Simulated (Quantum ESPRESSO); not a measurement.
**LaS (Fm-3m): converging a phonon run**

Which settings are enough for the phonons of LaS (Fm-3m)?

Calculated with Quantum ESPRESSO 7.5; DFT LDA, scalar-relativistic, plane waves, GBRV ultrasoft pseudopotentials.

Report form: the programs' logs are mostly left out.

### Step 1. The structure

It takes space group Fm-3m (No. 225, cubic). The conventional cell has a = 5.854 Å, b = 5.854 Å, c = 5.854 Å, α = 90.00°, β = 90.00°, γ = 90.00°. La has 6 S at 2.93 Å nearest. S has 6 La at 2.93 Å nearest. Farther neighbours and most contacts between anions are not listed.

### Step 2. A first look

A cheap run with smearing and empty bands tells whether the crystal has a gap, which decides between fixed occupations and smearing later on.

Contents of probe.in:

```
&CONTROL
  calculation = 'scf'
  prefix      = 'x'
  outdir      = './tmp'
  pseudo_dir  = './pseudo'
  tprnfor     = .true.
  tstress     = .true.
  verbosity   = 'high'
/
&SYSTEM
  ibrav       = 0
  nat         = 2
  ntyp        = 2
  ecutwfc     = 40.0
  ecutrho     = 240.0
  occupations = 'smearing'
  smearing    = 'gaussian'
  degauss     = 0.01
/
&ELECTRONS
  conv_thr         = 1.0d-07
  mixing_beta      = 0.7
  electron_maxstep = 100
/
ATOMIC_SPECIES
 La    138.9055  La.upf
 S      32.0600  S.upf
CELL_PARAMETERS angstrom
    -2.927000000    0.000000000    2.927000000
     0.000000000    2.927000000    2.927000000
    -2.927000000    2.927000000    0.000000000
ATOMIC_POSITIONS crystal
 La     0.000000000   0.000000000   0.000000000
 S      0.500000000   0.500000000   0.500000000
K_POINTS automatic
 6 6 6 0 0 0
```

Command:

```console
$ OMP_NUM_THREADS=1 mpirun -n 4 pw.x -nk 4 -in probe.in > probe.out
```

The job ended after 5.8 s (4 MPI ranks of AMD EPYC 7B13 (Zen 3), shared host; 22 s of CPU time).

Numbers from this step:

```yaml
volume_per_atom: 25.08 Å³
pressure: -3.891 GPa
gap_on_the_k_mesh: 0 eV
```

No gap opens on this mesh, so smearing is kept; the start stands at -3.9 GPa.

### Step 3. Relaxation

The relaxation runs at a cutoff a fifth above that of the response, since stress converges more slowly with the basis than frequencies do. Forces and stress are brought to rest with tight thresholds.

Contents of relax.in:

```
&CONTROL
  calculation   = 'vc-relax'
  prefix        = 'x'
  outdir        = './tmp'
  pseudo_dir    = './pseudo'
  tprnfor       = .true.
  tstress       = .true.
  forc_conv_thr = 2.0d-05
  etot_conv_thr = 1.0d-07
  nstep         = 40
/
&SYSTEM
  ibrav       = 0
  nat         = 2
  ntyp        = 2
  ecutwfc     = 48
  ecutrho     = 288.0
  occupations = 'smearing'
  smearing    = 'mv'
  degauss     = 0.02
/
&ELECTRONS
  conv_thr         = 1.0d-11
  mixing_beta      = 0.7
  electron_maxstep = 100
/
&IONS
/
&CELL
  press_conv_thr = 0.2
/
ATOMIC_SPECIES
 La    138.9055  La.upf
 S      32.0600  S.upf
CELL_PARAMETERS angstrom
    -2.927000000    0.000000000    2.927000000
     0.000000000    2.927000000    2.927000000
    -2.927000000    2.927000000    0.000000000
ATOMIC_POSITIONS crystal
 La     0.000000000   0.000000000   0.000000000
 S      0.500000000   0.500000000   0.500000000
K_POINTS automatic
 12 12 12 0 0 0
```

Command:

```console
$ OMP_NUM_THREADS=1 mpirun -n 4 pw.x -nk 4 -in relax.in > relax.out
```

Run time: 81 s. Hardware: 4 MPI ranks.

Relaxation path:

```csv
step,energy less that of the first step (eV),largest force (eV/Å),pressure (GPa),volume (Å³)
1,0.0000,0.0000,-3.81,50.15
2,-0.0182,0.0000,-2.22,49.19
3,-0.0264,0.0000,0.19,47.90
4,-0.0264,0.0000,-0.01,48.00
5,-0.0264,0.0000,0.00,48.00
6,-0.0263,0.0000,0.00,48.00
```

```csv
"conventional cell, symmetrised",before,after,change
a (Å),5.854,5.769,-1.5 %
b (Å),5.854,5.769,-1.5 %
c (Å),5.854,5.769,-1.5 %
volume (Å³/atom),25.08,24.00,-4.3 %
```

The relaxed structure:

```xyz
2
Lattice="-2.8844 0.0000 2.8844 0.0000 2.8844 2.8844 -2.8844 2.8844 0.0000" Properties=species:S:1:pos:R:3 pbc="T T T"
La    0.0000    0.0000    0.0000
S    -2.8844    2.8844    2.8844
```

The last row of the table of steps is pw.x's closing run on a basis chosen anew for the final cell, so its energy can jump.

This step gave:

- volume per atom: 24.00 Å³
- pressure: 0.001 GPa

The volume changes by -4.3 % from the cell with which this run began.

### Step 4. Ground state

The response is built on this ground state, so it is converged far tighter than an energy would need. Smearing stays on, as the first look found no gap above 0.3 eV.

Contents of scf.in:

```
&CONTROL
  calculation = 'scf'
  prefix      = 'x'
  outdir      = './tmp'
  pseudo_dir  = './pseudo'
  tprnfor     = .true.
  tstress     = .true.
/
&SYSTEM
  ibrav       = 0
  nat         = 2
  ntyp        = 2
  ecutwfc     = 40.0
  ecutrho     = 240.0
  occupations = 'smearing'
  smearing    = 'mv'
  degauss     = 0.02
/
&ELECTRONS
  conv_thr         = 1.0d-12
  mixing_beta      = 0.7
  electron_maxstep = 100
/
ATOMIC_SPECIES
 La    138.9055  La.upf
 S      32.0600  S.upf
CELL_PARAMETERS angstrom
    -2.884408445    0.000000000    2.884408445
     0.000000000    2.884408445    2.884408445
    -2.884408445    2.884408445    0.000000000
ATOMIC_POSITIONS crystal
 La     0.000000000   0.000000000   0.000000000
 S      0.500000000   0.500000000   0.500000000
K_POINTS automatic
 12 12 12 0 0 0
```

Command:

```console
$ OMP_NUM_THREADS=1 mpirun -n 4 pw.x -nk 4 -in scf.in > scf.out
```

Elapsed: 16 s, on 4 MPI ranks; 65 s of CPU time.

Read from the output:

* pressure: 0.004 GPa

The cell stands at 0.004 GPa, close enough for phonons.

### Step 5. Linear response at Γ

At q = 0 one unit cell holds all displacements; symmetry groups them into irreducible representations that are solved one by one. With smeared occupations no response to a homogeneous field can be asked.

Contents of ph.in:

```
phonons
&INPUTPH
  prefix       = 'x'
  outdir       = './tmp'
  fildyn       = 'g.dyn'
  tr2_ph       = 1.0d-18
  alpha_mix(1) = 0.4
  nmix_ph      = 8
/
0.000000000000 0.000000000000 0.000000000000
```

Command:

```console
$ OMP_NUM_THREADS=1 mpirun -n 4 ph.x -nk 4 -in ph.in > ph.out
```

Elapsed: 81 s, on 4 MPI ranks.

Read from the output:

* largest acoustic frequency at the zone centre before the sum rule: -4.54 cm⁻¹
* highest optical zone-centre mode (no LO-TO term): 275.8 cm⁻¹
* lowest optical zone-centre mode: 275.8 cm⁻¹

The acoustic modes at Γ come out as far as 4.5 cm⁻¹ from zero, where they should vanish, a small numerical error.

### Step 6. Modes with the sum rule

A rigid shift of the crystal must cost nothing, but grids and finite bases break this; the acoustic sum rule is imposed before the matrix is diagonalised again.

Contents of dynmat.in:

```
&INPUT
  fildyn = 'g.dyn'
  asr    = 'simple'
  fileig = 'dynmat.eig'
/
```

Command:

```console
$ dynmat.x -in dynmat.in > dynmat.out
```

Wall time 0.62 s (1 thread).

Read from the output:

* highest optical zone-centre mode (no LO-TO term): 275.9 cm⁻¹
* lowest optical zone-centre mode: 275.9 cm⁻¹

Unit eigenvectors of the mass-weighted matrix after the sum rule; no LO-TO term. Modes at Γ, with each element's share of the kinetic energy:

```csv
mode,frequency (cm⁻¹),symmetry,La %,S %
1,0.0,acoustic,81,19
2,0.0,acoustic,81,19
3,0.0,acoustic,81,19
4,275.9,T1u,19,81
5,275.9,T1u,19,81
6,275.9,T1u,19,81
```

Displacements in mode 5 (275.9 cm⁻¹), the largest set to 1:
```
La1  0.00  0.00 -0.23
S2   0.00  0.00  1.00
```

The rule moves no optical mode by more than 0.2 cm⁻¹.

### Step 7. Self-consistent run for the response, k mesh 2×2×2

The response is a sum over the zone, so the k mesh is scanned at a fixed cell.

scf.in: that of step 4 with these lines changed.

```diff
@@ -34,2 +34,2 @@
 K_POINTS automatic
- 12 12 12 0 0 0
+ 2 2 2 0 0 0
```

Command:

```console
$ OMP_NUM_THREADS=1 mpirun -n 4 pw.x -nk 2 -in scf.in > scf.out
```

The job ended after 5.8 s (4 MPI ranks).

### Step 8. Linear response at Γ, k mesh 2×2×2

It starts from a fresh copy of the ground state of step 7.

ph.in: that of step 5 with these lines changed.

```diff
@@ -4,3 +4,3 @@
   outdir       = './tmp'
-  fildyn       = 'g.dyn'
+  fildyn       = 's.dyn'
   tr2_ph       = 1.0d-18
```

Command:

```console
$ OMP_NUM_THREADS=1 mpirun -n 4 ph.x -nk 2 -in ph.in > ph.out
```

Run time: 15 s. Hardware: 4 MPI ranks.

### Step 9. Ground state, k mesh 3×3×3

scf.in: that of step 7 with these lines changed.

```diff
@@ -34,2 +34,2 @@
 K_POINTS automatic
- 2 2 2 0 0 0
+ 3 3 3 0 0 0
```

Command:

```console
$ OMP_NUM_THREADS=1 mpirun -n 4 pw.x -nk 4 -in scf.in > scf.out
```

Run time: 7.7 s. Hardware: 4 MPI ranks; 30 s of CPU time.

### Step 10. Zone-centre response, k mesh 3×3×3

It starts from a fresh copy of the ground state of step 9.

ph.in is that of step 8.

Command:

```console
$ OMP_NUM_THREADS=1 mpirun -n 4 ph.x -nk 4 -in ph.in > ph.out
```

The job ended after 24 s (4 MPI ranks).

### Step 11. Self-consistent run for the response, k mesh 4×4×4

scf.in: that of step 9 with these lines changed.

```diff
@@ -34,2 +34,2 @@
 K_POINTS automatic
- 3 3 3 0 0 0
+ 4 4 4 0 0 0
```

Command:

```console
$ OMP_NUM_THREADS=1 mpirun -n 4 pw.x -nk 4 -in scf.in > scf.out
```

The job ended after 7.1 s (4 MPI ranks; 28 s of CPU time).

### Step 12. Linear response at Γ, k mesh 4×4×4

It starts from a fresh copy of the ground state of step 11.

ph.in is that of step 10.

Command:

```console
$ OMP_NUM_THREADS=1 mpirun -n 4 ph.x -nk 4 -in ph.in > ph.out
```

Run time: 27 s. Hardware: 4 MPI ranks; 1.8 min of CPU time.

### Step 13. Ground state, k mesh 6×6×6

scf.in: that of step 11 with these lines changed.

```diff
@@ -34,2 +34,2 @@
 K_POINTS automatic
- 4 4 4 0 0 0
+ 6 6 6 0 0 0
```

Command:

```console
$ OMP_NUM_THREADS=1 mpirun -n 4 pw.x -nk 4 -in scf.in > scf.out
```

Elapsed: 10 s, on 4 MPI ranks.

### Step 14. Zone-centre response, k mesh 6×6×6

It starts from a fresh copy of the ground state of step 13.

ph.in is that of step 12.

Command:

```console
$ OMP_NUM_THREADS=1 mpirun -n 4 ph.x -nk 4 -in ph.in > ph.out
```

It took 35 s on 4 MPI ranks.

### Step 15. Self-consistent run for the response, k mesh 8×8×8

scf.in: that of step 13 with these lines changed.

```diff
@@ -34,2 +34,2 @@
 K_POINTS automatic
- 6 6 6 0 0 0
+ 8 8 8 0 0 0
```

Command:

```console
$ OMP_NUM_THREADS=1 mpirun -n 4 pw.x -nk 4 -in scf.in > scf.out
```

Wall time 12 s (4 MPI ranks); 47 s of CPU time.

### Step 16. Zone-centre response, k mesh 8×8×8

It starts from a fresh copy of the ground state of step 15.

ph.in is that of step 14.

Command:

```console
$ OMP_NUM_THREADS=1 mpirun -n 4 ph.x -nk 4 -in ph.in > ph.out
```

Elapsed: 47 s, on 4 MPI ranks; 3.1 min of CPU time.

### Step 17. Zone-centre response, k mesh 12×12×12

It starts from a fresh copy of the ground state of step 4.

ph.in is that of step 16.

The job ended after 83 s (4 MPI ranks; 5.5 min of CPU time).

The highest optical mode lies at 275.8 cm⁻¹, -0.7 from the run before.

### Step 18. Ground state, k mesh 16×16×16

scf.in: that of step 15 with these lines changed.

```diff
@@ -34,2 +34,2 @@
 K_POINTS automatic
- 8 8 8 0 0 0
+ 16 16 16 0 0 0
```

Command:

```console
$ OMP_NUM_THREADS=1 mpirun -n 4 pw.x -nk 4 -in scf.in > scf.out
```

Wall time 26 s (4 MPI ranks); 1.8 min of CPU time.

### Step 19. Zone-centre response, k mesh 16×16×16

It starts from a fresh copy of the ground state of step 18.

ph.in is that of step 17.

Command:

```console
$ OMP_NUM_THREADS=1 mpirun -n 4 ph.x -nk 4 -in ph.in > ph.out
```

The job ended after 2.4 min (4 MPI ranks).

The highest optical mode lies at 275.7 cm⁻¹, -0.1 from the run before.

### Step 20. The series together: k divisions

No sum rule. Series, by row:

```csv
k divisions (longest),mode 1 (cm⁻¹),mode 2 (cm⁻¹),mode 3 (cm⁻¹),mode 4 (cm⁻¹),mode 5 (cm⁻¹),mode 6 (cm⁻¹),pressure (GPa),CPU time (s)
2,-4.99,-4.99,-4.99,292.8,292.8,292.8,-0.48,83.4
3,-4.53,-4.53,-4.53,294.1,294.1,294.1,0.92,126.5
4,-4.63,-4.63,-4.63,273.4,273.4,273.4,0.09,135.1
6,-4.58,-4.58,-4.58,277.4,277.4,277.4,-0.11,180.2
8,-4.59,-4.59,-4.59,276.4,276.4,276.4,0.03,235.4
12,-4.54,-4.54,-4.54,275.8,275.8,275.8,0,394.4
16,-4.57,-4.57,-4.57,275.7,275.7,275.7,0.01,679.4
```

Shifts of the modes along the series. The frequency less that of the tightest run, optical mode 1 by k divisions:

```csv
k divisions,"frequency less that of the tightest run, optical mode 1 (cm⁻¹)"
2.00,17.1
3.00,18.5
4.00,-2.21
6.00,1.7
8.00,0.79
12.00,0.13
16.00,0
```

The optical modes lie up to 18.5 cm⁻¹ from the reference run of the series, and 0.13 cm⁻¹ in the run next to it. These are the frequencies of ph.x before the sum rule.

### Step 21. Outcome

| Item | Value |
| --- | --- |
| space group after relaxation | Fm-3m |
| volume per atom | 24.0 Å³ |
| highest optical zone-centre mode (no LO-TO term) | 275.9 cm⁻¹ |
| imaginary optical modes at the zone centre (no q mesh in this session) | none |
| shift between the two tightest values of k divisions | 0.13 cm⁻¹ |

The step to the tightest k divisions moves no mode (acoustic ones at Γ apart) by more than 0.15 cm⁻¹, and from k divisions 8 on these modes hold within 1 cm⁻¹ of the tightest run. Over the series in k divisions the highest listed mode runs from 273.4 to 294.1 cm⁻¹ and the CPU time spans a factor of 8.1. At the LDA level the optical modes of LaS (Fm-3m) at the zone centre lie at 276 cm⁻¹. These are harmonic frequencies at zero temperature: anharmonic shifts and linewidths and thermal expansion are left out. Spin-orbit coupling is left out, which can matter for the heavy elements here. In a metal the frequencies hang on the k mesh and the smearing, most of all near Kohn anomalies. The runs are without spin polarisation, although the cell has an odd electron count or an open d or f shell, so a magnetic state was not tested.

[Host names and launcher messages were left out of these logs when they were recorded.]

[Logs are printed without paths, hosts, clocks, repeated set-up lines and the standing remarks that a program may print on its own settings, such as how far it seeks lower states.]

[Hosts, paths, dates, database ids (printed as entryN), source tags and the programs' standing remarks are cut or masked in the printed files.]
